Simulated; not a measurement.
## Preparing YOF (P4/nmm) as a host crystal

Before any defect goes in: YOF (P4/nmm) at rest, and how it screens a charge.

Calculated with an electronic-structure code; plane-wave PAW DFT, PBEsol; relaxation of the host's cell and atoms; PAW set soft_1, in the first sound run; inputs show where later runs differ.

This is a report of a sequence of runs, with most program output left out.

## 1. The starting structure

The structure is tetragonal, space group P4/nmm (No. 129). The conventional cell has a = 3.832 Å, b = 3.832 Å, c = 5.447 Å, α = 90.00°, β = 90.00°, γ = 90.00°. Y has 4 O at 2.24 Å and 4 F at 2.48 Å nearest. O has 4 Y at 2.24 Å nearest. Nearest to F lie 4 Y at 2.48 Å. Farther neighbours and most contacts between anions are not listed.

## 2. Host cell relaxation

Cell and atoms are relaxed together, until forces and stress fall under their thresholds.

cell/input.yaml

```yaml
crystal:
  lattice:
    - [3.832269, 0.0, 0.0]
    - [0.0, 3.832269, 0.0]
    - [0.0, 0.0, 5.4466588]
  atoms:
    - { symbol: "Y", position: [0.5, 0.0, 0.71147552] }
    - { symbol: "Y", position: [0.0, 0.5, 0.28852448] }
    - { symbol: O, position: [0.0, 0.0, 0.5] }
    - { symbol: O, position: [0.5, 0.5, 0.5] }
    - { symbol: F, position: [0.5, 0.5, 0.0] }
    - { symbol: F, position: [0.0, 0.0, 0.0] }
basis:
  ecutwfc: 420
  xc_grid: 2
hamiltonian:
  xc: pbesol
  pseudopotentials: { kind: paw, paw: { folder: soft_1 }, xc_functional: pbe }
kpoints:
  mp_grid: { grid: [7, 7, 5] }
scf:
  occupations: { method: fixed }
  max_iter: 100
relax:
  f_tol: 0.005
  max_steps: 60
  cell: {}
output:
  forces: true
  stress: true
checkpoint:
  write: "../cell.run"
  compress: false
  write_wavefunctions: false
  write_every: 100000
```

On the command line:

```console
> dft run input.yaml --threads 8 --pin off --max-ram 15073MiB --backend cpu --events-out ev --progress --plain --runs-dir out
```

Wall time 3.8 s (8 threads of Arm Neoverse V1, shared host); peak memory 0.38 GiB.

The steps of the relaxation:

| step | energy less that of the first step (eV) | largest force component (eV/Å) | pressure (GPa) | volume (Å³) |
| --- | --- | --- | --- | --- |
| 1 | 0.0000 | 0.1579 | -2.27 | 79.99 |
| 2 | -0.0116 | 0.0624 | 0.77 | 78.40 |
| 3 | -0.0117 | 0.0039 | -0.02 | 78.78 |
| 4 | -0.0092 | 0.0039 | -0.09 | 78.78 |
| 5 | -0.0093 | 0.0011 | 0.00 | 78.74 |
| 6* | -0.0092 | 0.0010 | 0.00 | 78.74 |

Relaxation steps marked * repeat the geometry before them on a plane-wave basis chosen anew for their cell, so energy and pressure can jump there. The log counts 2 steps on a newly chosen plane-wave basis, not all of them marked here; energy and pressure can jump at such steps.

The run keeps the 16 symmetry operations that it works with, so distortions that break them were not tested.

| conventional cell, symmetrised | before | after | change |
| --- | --- | --- | --- |
| a (Å) | 3.832 | 3.811 | -0.6 % |
| b (Å) | 3.832 | 3.811 | -0.6 % |
| c (Å) | 5.447 | 5.422 | -0.5 % |
| volume (Å³/atom) | 13.33 | 13.12 | -1.6 % |

Final coordinates:

```xyz
6
Lattice="3.8109 0.0000 0.0000 0.0000 3.8109 0.0000 0.0000 0.0000 5.4216" Properties=species:S:1:pos:R:3 pbc="T T T"
Y     1.9055    0.0000    3.8566
Y     0.0000    1.9055    1.5650
O     0.0000    0.0000    2.7108
O     1.9055    1.9055    2.7108
F     1.9055    1.9055    0.0000
F     0.0000    0.0000    0.0000
```

This step gave:

```
pressure : -0.001883 GPa
```

The relaxation ends with a largest force component of 0.0010 eV/Å and a pressure of 0.00 GPa.

## 3. Dielectric tensors of the host

The response to a uniform electric field gives the electronic dielectric tensor.

This step: plane-wave PAW DFPT, PBEsol; dielectric tensors, Born charges and zone-centre modes of the host; PAW set soft_1.

eps/input.yaml

```yaml
crystal:
  lattice:
    - [3.8109124793, 0.0, 0.0]
    - [0.0, 3.8109124793, 0.0]
    - [0.0, 0.0, 5.4215783913]
  atoms:
    - { symbol: "Y", position: [0.5, 0.0, 0.7113391483] }
    - { symbol: "Y", position: [0.0, 0.5, 0.2886608517] }
    - { symbol: O, position: [0.0, 0.0, 0.5] }
    - { symbol: O, position: [0.5, 0.5, 0.5] }
    - { symbol: F, position: [0.5, 0.5, 0.0] }
    - { symbol: F, position: [0.0, 0.0, 0.0] }
basis:
  ecutwfc: 420
hamiltonian:
  xc: pbesol
  pseudopotentials: { kind: paw, paw: { folder: soft_1 }, xc_functional: pbe }
kpoints:
  mp_grid: { grid: [6, 6, 5] }
scf:
  occupations: { method: fixed }
  max_iter: 100
phonons:
  method: dfpt
  dielectric: true
  rigid_motions: translations
```

Wall time 26 s (8 threads); peak memory 0.85 GiB; 3.1 min of CPU time.

Electronic dielectric tensor:

```
3.61 0.00 0.00
0.00 3.61 0.00
0.00 0.00 3.13
```

Static dielectric tensor:

```
17.24  0.00  0.00
 0.00 17.24  0.00
 0.00  0.00  9.83
```

The principal values of the electronic dielectric tensor are 3.13, 3.61 and 3.61. The principal values of the static dielectric tensor are 9.83, 17.24 and 17.24.

## 4. Primitive cell on a dense mesh

A dense mesh gives the host's converged energy, against which the supercell's sampling is tested.

This step: plane-wave PAW DFT, PBEsol; single point of the host's primitive cell on a dense mesh; PAW set soft_1.

dense/input.yaml, as its differences from eps/input.yaml of step 3:

```diff
@@ -14,2 +14,3 @@
   ecutwfc: 420
+  xc_grid: 2
 hamiltonian:
@@ -18,9 +19,5 @@
 kpoints:
-  mp_grid: { grid: [6, 6, 5] }
+  mp_grid: { grid: [7, 7, 5] }
 scf:
-  occupations: { method: fixed }
-  max_iter: 100
-phonons:
-  method: dfpt
-  dielectric: true
-  rigid_motions: translations
+  occupations: { method: fermi_dirac, width: 0.01 }
+  max_iter: 80
```

Elapsed: 0.81 s, on 8 threads; peak memory 0.35 GiB; 5.1 s of CPU time.

## 5. Self-consistent run

This step: plane-wave PAW DFT, PBEsol; single point of the defect-free supercell, a test of its k-points; PAW set soft_1.

System of this step: YOF (P4/nmm). The structure is tetragonal, space group P4/nmm (No. 129). Conventional cell: a = 3.811 Å, b = 3.811 Å, c = 5.422 Å, α = 90.00°, β = 90.00°, γ = 90.00°. Nearest to Y lie 4 O at 2.22 Å and 4 F at 2.47 Å. O has 4 Y at 2.22 Å nearest. F has 4 Y at 2.47 Å nearest. Farther neighbours and most contacts between anions are not listed.

pristine.sampling/input.yaml

```yaml
crystal:
  lattice:
    - [-3.8109124793, 3.8109124793, 5.4215783913]
    - [3.8109124793, -3.8109124793, 5.4215783913]
    - [3.8109124793, 3.8109124793, -5.4215783913]
  atoms:
    - { symbol: "Y", position: [0.3556695742, 0.1056695742, 0.75] }
    - { symbol: "Y", position: [0.3556695742, 0.6056695742, 0.25] }
    - { symbol: "Y", position: [0.8556695742, 0.1056695742, 0.25] }
    - { symbol: "Y", position: [0.8556695742, 0.6056695742, 0.75] }
    - { symbol: "Y", position: [0.3943304258, 0.1443304258, 0.25] }
    - { symbol: "Y", position: [0.3943304258, 0.6443304258, 0.75] }
    - { symbol: "Y", position: [0.8943304258, 0.1443304258, 0.75] }
    - { symbol: "Y", position: [0.8943304258, 0.6443304258, 0.25] }
    - { symbol: O, position: [0.25, 0.25, 0.0] }
    - { symbol: O, position: [0.25, 0.75, 0.5] }
    - { symbol: O, position: [0.75, 0.25, 0.5] }
    - { symbol: O, position: [0.75, 0.75, 0.0] }
    - { symbol: O, position: [0.0, 0.0, 0.5] }
    - { symbol: O, position: [0.0, 0.5, 0.0] }
    - { symbol: O, position: [0.5, 0.0, 0.0] }
    - { symbol: O, position: [0.5, 0.5, 0.5] }
    - { symbol: F, position: [0.25, 0.25, 0.5] }
    - { symbol: F, position: [0.25, 0.75, 0.0] }
    - { symbol: F, position: [0.75, 0.25, 0.0] }
    - { symbol: F, position: [0.75, 0.75, 0.5] }
    - { symbol: F, position: [0.0, 0.0, 0.0] }
    - { symbol: F, position: [0.0, 0.5, 0.5] }
    - { symbol: F, position: [0.5, 0.0, 0.5] }
    - { symbol: F, position: [0.5, 0.5, 0.0] }
basis:
  ecutwfc: 420
  xc_grid: 2
hamiltonian:
  xc: pbesol
  pseudopotentials: { kind: paw, paw: { folder: soft_1 }, xc_functional: pbe }
kpoints:
  mp_grid: { grid: [1, 1, 1], shift: [0.25, 0.25, 0.25] }
scf:
  occupations: { method: fermi_dirac, width: 0.01 }
  max_iter: 80
```

Elapsed: 0.88 s, on 8 threads; peak memory 0.49 GiB.

Numbers from this step:

```
energy over dense mesh : -0.02543 eV/atom
```

## 6. Defect free supercell relaxed from its symmetric sites

This cell, the one that will hold the defects, is built from the relaxed host. Its coarser k-points can move the atoms a little, so it is relaxed from the symmetric sites, as the reference for the test of stability.

This step: plane-wave PAW DFT, PBEsol; relaxation of the defect-free supercell from its symmetric sites; PAW set soft_1.

pristine.symmetric/input.yaml, as its differences from pristine.sampling/input.yaml of step 5:

```diff
@@ -41 +41,12 @@
   max_iter: 80
+output:
+  forces: true
+relax:
+  f_tol: 0.01
+  max_steps: 60
+  escape_saddle: false
+checkpoint:
+  write: "../pristine.symmetric.run"
+  compress: false
+  write_wavefunctions: false
+  write_every: 100000
```

It took 2 s on 8 threads; peak memory 0.47 GiB; 12 s of CPU time.

Hardly anything moved in the relaxation; the energy changed by under 0.2 meV an atom.

## 7. Defect free supercell relaxed from displaced atoms

This step: plane-wave PAW DFT, PBEsol; relaxation of the defect-free supercell from random displacements, a test of the host's stability; PAW set soft_1.

pristine.rattled/input.yaml, as its differences from pristine.symmetric/input.yaml of step 6:

```diff
@@ -45,6 +45,6 @@
   f_tol: 0.01
-  max_steps: 60
-  escape_saddle: false
+  max_steps: 120
+  random_displacement: { amplitude: 0.08, seed: 6127 }
 checkpoint:
-  write: "../pristine.symmetric.run"
+  write: "../pristine.rattled.run"
   compress: false
```

Elapsed: 5 s, on 8 threads; peak memory 0.46 GiB.

Step by step:

| step | energy less that of the first step (eV) | largest force component (eV/Å) |
| --- | --- | --- |
| 1 | 0.0000 | 1.4876 |
| 2 | -0.3569 | 1.6967 |
| 3 | -0.8812 | 0.0382 |
| 4 | -0.8813 | 0.0382 |
| 5 | -0.8818 | 0.0015 |

The relaxation ends 37 meV an atom lower than the displaced start, with a largest force component of 0.0015 eV/Å.

## 8. Summary of results

* primitive cell vectors, lengths: 3.811, 3.811, 5.422 Å
* electronic dielectric constant: principal values (3.13, 3.61, 3.61)
* static dielectric constant: principal values (9.83, 17.24, 17.24)
* gap on the k-mesh of the response run (PBEsol): 5.07 eV
* supercell relaxed in its symmetry less the displaced and relaxed one: 0.000 eV
* energy an atom at one point at (¼, ¼, ¼) less that on the dense mesh: -0.025 eV

In words: Step 7: The energy fell by 0.882 eV from the randomly displaced start; the atoms end within 0.005 Å of the sites as typed, once the mean shift is taken out. The displaced cell ends within 0.01 eV of the symmetric one relaxed in its symmetry, so no lower structure shows in this supercell. The k-mesh can miss the band edges, so this gap is an upper bound at this level. All at zero temperature.

[Logs are printed without paths, hosts, clocks, repeated set-up lines and the standing remarks that a program may print on its own settings, such as how far it seeks lower states.]

[Hosts, paths, dates, database ids (printed as entryN), source tags and the programs' standing remarks are cut or masked in the printed files.]

[Runs of the host that timed out are not shown.]

[For some hosts the program warned that the k-mesh of the response run may be too coarse for force constants and the static dielectric constant; such warnings are not always shown.]
